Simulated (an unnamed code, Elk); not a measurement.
# ZnBr2 (model structure): second-harmonic generation and kin

Wanted: χ(2) of ZnBr2 (model structure) below and across the gap. The structure is a model built here, which may or may not match a known phase. The cell is first relaxed with the unnamed code.

Method: DFT, PBE, all-electron APW+lo, Dirac cores, scalar-relativistic bands, independent-particle optical response without local fields, in Elk 11.2.3 (patched build).

**1. Set-up**

The cell holds 3 atoms: 2 Br and 1 Zn. Its edges and angles: a = 4.068 Å, b = 4.068 Å, c = 29.665 Å, α = 90.0°, β = 90.0°, γ = 90.0°. All Cl replaced by Br in a single layer of ZnCl2. Vacuum lies along c. The height across the vacuum is the one that the program set for its solve, not the one typed.

**2. Relaxation**

Spectra hang on bond lengths, so the cell is first brought to its minimum.

This step: DFT, PBE, plane-wave PAW, default files, scalar-relativistic, relaxation (unnamed code).

Contents of input.yaml:

```yaml
crystal:
  lattice:
    - [4.06773006, 0.0, 0.0]
    - [0.0, 4.06773006, 0.0]
    - [0.0, 0.0, 18.6675]
  atoms:
    - { symbol: Br, position: [0.5, 0.0, 0.57854864] }
    - { symbol: Br, position: [0.0, 0.5, 0.42145136] }
    - { symbol: Zn, position: [0.0, 0.0, 0.5] }
  periodic: [true, true, false]
kpoints:
  mp_grid: { grid: [6, 6, 1] }
scf:
  occupations: { method: fermi_dirac, width: 0.05 }
hamiltonian:
  xc: pbe
output:
  forces: true
  stress: true
relax:
  f_tol: 0.02
  max_steps: 50
  cell: {}
```

Started as:

```sh
dft run input.yaml --threads 4 --pin off --max-ram 8192MiB --backend cpu --events-out ev --progress --plain --runs-dir out
```

Numbers of over 12 decimals in the logs are rounded to 6 here.

What it wrote:

```text
[...]
--- Relaxed structure (5 steps of the walk, 5 accepted, 1 SCFs on fresh bases) ---
  F+E_penalty+E_count = -8888.09422023 eV   max|allowed force component| = 2.937e-4 eV/Å   (the final SCF, on the basis selected at the relaxed cell)
  cell:  # Å, volume = 454.0044 Å³
    - [3.912066, 0, 0]
    - [0, 3.912066, 0.0]
    - [0, 0.0, 29.665227]
  atoms:
    - { symbol: Br, position: [0.500000, 0, 0.364574] }
    - { symbol: Br, position: [0, 0.500000, 0.264698] }
    - { symbol: Zn, position: [0, 0, 0.314636] }
[key lines of the parts left out:]
SCF converged after 7 iterations
Free energy (F): -8888.094220 eV
Fermi energy:    -5.236292 eV
P = ½ c Tr σ = -0.0005 N/m
```

It took 8.8 s on 4 threads of Arm Neoverse V2, shared host; peak memory 0.64 GiB.

With the open boundary the program solves in a cell lengthened to 29.7 Å along the normal; volumes below are of that cell.

The steps of the relaxation:

```
step  energy less that of the first step (eV)  largest force component (eV/Å)  volume (Å³)
   1                                   0.0000                          0.2797       490.85
   2                                  -0.0312                          0.0126       480.83
   3                                  -0.0440                          0.0810       468.06
   4                                  -0.0509                          0.0274       453.66
   5                                  -0.0511                          0.0003       454.00
  6*                                  -0.0495                          0.0003       454.00
```

Relaxation steps marked * repeat the geometry before them on a plane-wave basis chosen anew for their cell, so energy and pressure can jump there.

The run keeps the 8 symmetry operations that it works with, so distortions that break them were not tested.

```
cell as run  before  after  change
      a (Å)   4.068  3.912  -3.8 %
      b (Å)   4.068  3.912  -3.8 %
```

The atoms that moved most (Å, along periodic axes as changes of fractional coordinates times the final cell, across vacuum about the mean position):

```
atom     dx     dy      dz  length
 Br1  0.000  0.000   0.015   0.015
 Br2  0.000  0.000  -0.015   0.015
```

The relaxed structure:

```cif
data_structure
_symmetry_space_group_name_H-M 'P 1'
_symmetry_Int_Tables_number 1
_cell_length_a 3.9121
_cell_length_b 3.9121
_cell_length_c 29.6652
_cell_angle_alpha 90.000
_cell_angle_beta 90.000
_cell_angle_gamma 90.000
_cell_volume 454.00
loop_
_atom_site_label
_atom_site_type_symbol
_atom_site_fract_x
_atom_site_fract_y
_atom_site_fract_z
_atom_site_occupancy
Br1 Br 0.50000 0.00000 0.36457 1
Br2 Br 0.00000 0.50000 0.26470 1
Zn3 Zn 0.00000 0.00000 0.31464 1
```

The relaxation ends with a largest force component of 2.9e-4 eV/Å.

**3. Ground state**

The self-consistent density comes first; it also tells whether there is a gap, which decides the occupations and the need for a Drude term.

This step: DFT, PBE, all-electron APW+lo, Dirac cores, scalar-relativistic bands, ground state (Elk 11.2.3 (patched build)).

The cell differs from the one that the last finished run ended in (c 29.665 → 18.668 Å).

Contents of elk.in:

```
tasks
  0
  120

xctype
  20

nempty
  30

lorbcnd
  .true.

rgkmax
  7.0

swidth
  0.0018375

maxscl
  100

epsengy
  1e-05

sppath
  './'

avec
  7.392733915968 0.000000000000 0.000000000000
  0.000000000000 7.392733915968 0.000000000000
  0.000000000000 0.000000000000 35.276462431452

atoms
  2
  'Br.in'
  2
  0.500000000000 1.000000000000 0.579358906500   0.000 0.000 0.000
  0.000000000000 0.500000000000 0.420641093500   0.000 0.000 0.000
  'Zn.in'
  1
  0.000000000000 1.000000000000 0.500000000000   0.000 0.000 0.000

ngridk
  14 14 1
```

Started as:

```sh
OMP_NUM_THREADS=4 elk
```

What it wrote:

```text
┌─────────────────────────┐
│ Elk code version 11.2.3 │
└─────────────────────────┘

All units are atomic (Hartree, Bohr, etc.)

┌─────────────────────────────────────────────────┐
│ Ground-state run starting from atomic densities │
└─────────────────────────────────────────────────┘

Lattice vectors :
   7.392733916       0.000000000       0.000000000
   0.000000000       7.392733916       0.000000000
   0.000000000       0.000000000       35.27646243

Reciprocal lattice vectors :
  0.8499136285       0.000000000       0.000000000
[...]
atom 2                    :    33.19298579     (  0.4873156233E-04)
  species : 2 (Zn)
   atom 1                    :    28.63754887     (  0.1530569186E-03)
 total in muffin-tins        :    95.02352044
 total calculated charge     :    99.99959993
 total charge                :    100.0000000
 error                       :   0.4000711968E-03

┌──────────────────────────────┐
│ Self-consistent loop stopped │
└──────────────────────────────┘

Warning : core states of species 2 leak from the muffin-tin :   0.1530569186E-03

Warning : the occupied levels lie far from the species files' linearisation energy :   0.4439865351

Wrote STATE.OUT
[key lines of the parts left out:]
total energy                :     -7009.4963042788
```

Numbers from this step:

* total energy: -7009 Ha
* Fermi energy: -3.616 eV
* DOS at the Fermi level: 2.00e-9 states/eV/cell
* gap on the k-mesh: 3.378 eV
* direct gap on the mesh: 3.427 eV

There is a gap, 3.38 eV on this mesh (points off the mesh can give less).

**4. Independent particles**

With the density converged, the vertical transitions are summed over the zone.

This step: DFT, PBE, all-electron APW+lo, Dirac cores, scalar-relativistic bands, independent-particle optical response without local fields (Elk 11.2.3 (patched build)).

elk.in, as its differences from that of step 3:

```diff
@@ -1,4 +1,7 @@
 tasks
-  0
-  120
+  121
+
+optcomp
+  1 1
+  3 3
 
@@ -17,9 +20,7 @@
 swidth
-  0.0018375
+  0.0055124
 
-maxscl
-  100
-
-epsengy
-  1e-05
+wplot
+  400 100 0
+  0.0 0.55124
```

Started as:

```sh
OMP_NUM_THREADS=4 elk
```

What it wrote:

```text
┌─────────────────────────────────┐
│ Elk code version 11.2.3 started │
└─────────────────────────────────┘

Info(readinput): the functional depends on the density's gradient
 muffin-tin radial points multiplied by    2.00000
 (not where nrmtscf is given)

┌────────────────────┐
│ Current task : 121 │
└────────────────────┘
Info(checkmt): changed muffin-tin radius of species 1 (Br) from   2.4000 to   2.2934
Info(checkmt): changed muffin-tin radius of species 2 (Zn) from   2.4000 to   2.2934

Info(findsymcrys): atomic basis shift (lattice) :
   0.000000000       0.000000000      0.5000000000
See GEOMETRY.OUT for new atomic positions

Info(dielectric):
 dielectric tensor written to EPSILON_ij.OUT
 optical conductivity written to SIGMA_ij.OUT
 for components
  i = 1, j = 1
  i = 3, j = 3

┌──────────────────┐
│ Elk code stopped │
└──────────────────┘
```

Read-outs, printed or worked out from the files:

* static polarisability along x: 1.388 Å
* strongest absorbance peak: 9.604 eV
* peak absorbance: 14.62 %

The absorbance of the free sheet, E ∥ x has structure finer than the step of the table below, so its rows give means over 0.5 eV, whole bins alone (the curve runs from 0 to 15.0 eV). Peaks (eV: height): 5.33: 7.48, 7.46: 10.3, 8.51: 11.2, 9.60: 14.6.

Values under the direct gap are tails of Lorentzian lines. Absorbance of the free sheet, E ∥ x against photon energy; means over each step:

photon energy (eV), absorbance of the free sheet, E ∥ x (%) and a bar:
```
      0.5        0.0 
      1.0        0.0 
      1.5        0.0 
      2.0        0.0 
      2.5        0.1 
      3.0        0.2 
      3.5        0.9 ##
      4.0        1.5 ###
      4.5        2.0 #####
      5.0        5.7 #############
      5.5        5.5 ############
      6.0        4.7 ###########
      6.5        6.2 ##############
      7.0        7.7 #################
      7.5        9.6 #####################
      8.0        8.8 ####################
      8.5       10.5 ########################
      9.0       10.0 ######################
      9.5       13.4 ##############################
     10.0       11.8 ##########################
     10.5        9.7 ######################
     11.0        6.8 ###############
     11.5        6.6 ###############
     12.0        7.3 ################
     12.5        6.2 ##############
     13.0        5.1 ###########
     13.5        4.8 ###########
     14.0        3.9 #########
     14.5        4.0 #########
```

**5. Second-harmonic generation**

χ(2) couples two photons to one and vanishes in a crystal with a centre of inversion.

This step: DFT, PBE, all-electron APW+lo, Dirac cores, scalar-relativistic bands, independent-particle second-harmonic generation (Elk 11.2.3 (patched build)).

elk.in, as its differences from that of step 4:

```diff
@@ -1,7 +1,7 @@
 tasks
-  121
+  125
 
 optcomp
-  1 1
-  3 3
+  1 1 3
+  3 1 1
 
@@ -20,7 +20,7 @@
 swidth
-  0.0055124
+  0.0018375
 
 wplot
-  400 100 0
-  0.0 0.55124
+  240 100 0
+  0.0 0.2205
```

Started as:

```sh
OMP_NUM_THREADS=4 elk
```

What it wrote:

```text
┌─────────────────────────────────┐
│ Elk code version 11.2.3 started │
└─────────────────────────────────┘

Info(readinput): the functional depends on the density's gradient
 muffin-tin radial points multiplied by    2.00000
 (not where nrmtscf is given)

Info(elk): several copies of Elk may be running in this path
(this could be intentional, or result from a previous crash,
 or arise from an incorrect MPI compilation)

┌────────────────────┐
│ Current task : 125 │
└────────────────────┘
Info(checkmt): changed muffin-tin radius of species 1 (Br) from   2.4000 to   2.2934
[...]
Info(findsymcrys): atomic basis shift (lattice) :
   0.000000000       0.000000000      0.5000000000
See GEOMETRY.OUT for new atomic positions

Info(nonlinopt):
 Following the convention in Phys. Rev. B 48, 11705 (1993) and
 Phys. Rev. B 53, 10751 (1996), the second-order response
 functions χ_II(-2ω;ω,ω), η_II(-2ω;ω,ω) and i/2ω σ_II(-2ω;ω,ω)
 were written to the files CHI_II_2WWW_abc.OUT,
 ETA_II_2WWW_abc.OUT and SIGMA_II_2WWW_abc.OUT, respectively

 The total second-order response function χ(-2ω;ω,ω) was
 written to the file CHI_2WWW_abc.OUT

 This was done for Cartesian components :
  a = 1, b = 1, c = 3
  a = 3, b = 1, c = 1

┌──────────────────┐
│ Elk code stopped │
└──────────────────┘
```

This step gave:

```
largest chi(2) component at low energy : 8.600 nm pm/V
largest chi(2) at a resonance          : 156.9 nm pm/V
```

Table of |χ(2)(−2ω;ω,ω)| by pump photon energy; values in nm pm/V:

```
pump photon energy (eV)   xxz   zxx
                    0.2  8.47  8.67
                    0.4  8.68  8.88
                    0.6  9.04  9.26
                    0.8  9.58  9.83
                    1.0  10.3  10.7
                    1.2  11.4  11.8
                    1.4  12.8  13.4
                    1.6  14.3  15.4
                    1.8  20.1  18.5
                    2.0  31.5  40.8
                    2.2  53.1  59.5
                    2.4  87.1  59.1
                    2.6  92.4  46.3
                    2.8  52.6  64.3
                    3.0  45.9  90.6
                    3.2  53.3  58.4
                    3.4  72.6  80.1
                    3.6  75.7  60.2
                    3.8  58.7  29.2
                    4.0  59.0  68.6
                    4.2  86.2   128
                    4.4  52.7  44.3
                    4.6  45.5  76.4
                    4.8  67.3  90.1
                    5.0  45.2   114
                    5.2  47.2  48.2
                    5.4  43.8  19.7
                    5.6  19.8  18.0
                    5.8  34.0  29.4
```

**6. What came out**

- static polarisability along x: 1.39 Å
- strongest absorbance peak: 9.60 eV
- peak absorbance: 14.6 %
- largest chi(2) component at low energy (second-harmonic generation, zxx): 8.60 nm pm/V

The largest component at low energy is 8.60 nm pm/V; the highest resonance of the components run reaches 157 nm pm/V on the program's fine grid, a height that hangs on mesh and broadening. Excitons and phonon-assisted transitions are missing, and so are local fields; PBE gaps are as a rule too small, which pulls the onset down and the polarisability up. The sum runs over mesh points, so small or evenly spaced maxima can still be ripples of the mesh. In the base run the cell is 18.7 Å high, and the in-plane polarisability is (ε − 1) times that height over 4π; a run in another cell uses its own height. These are independent-particle sums without local fields or excitons, and a gap that is too small makes χ(2) too large. The scripts print values over the cell's volume; the tables give them times the cell height, 1.87 nm. Besides steps told in other documents, this task had 3 steps that ran out of time; those not told in a step above aren't shown.

[Machine, clock and banner lines and Python warnings are left out of the logs.]

[Logs are printed without paths, hosts, clocks, repeated set-up lines and the standing remarks that a program may print on its own settings, such as how far it seeks lower states.]

[Hosts, paths, dates, database ids (printed as entryN), source tags and the programs' standing remarks are cut or masked in the printed files.]
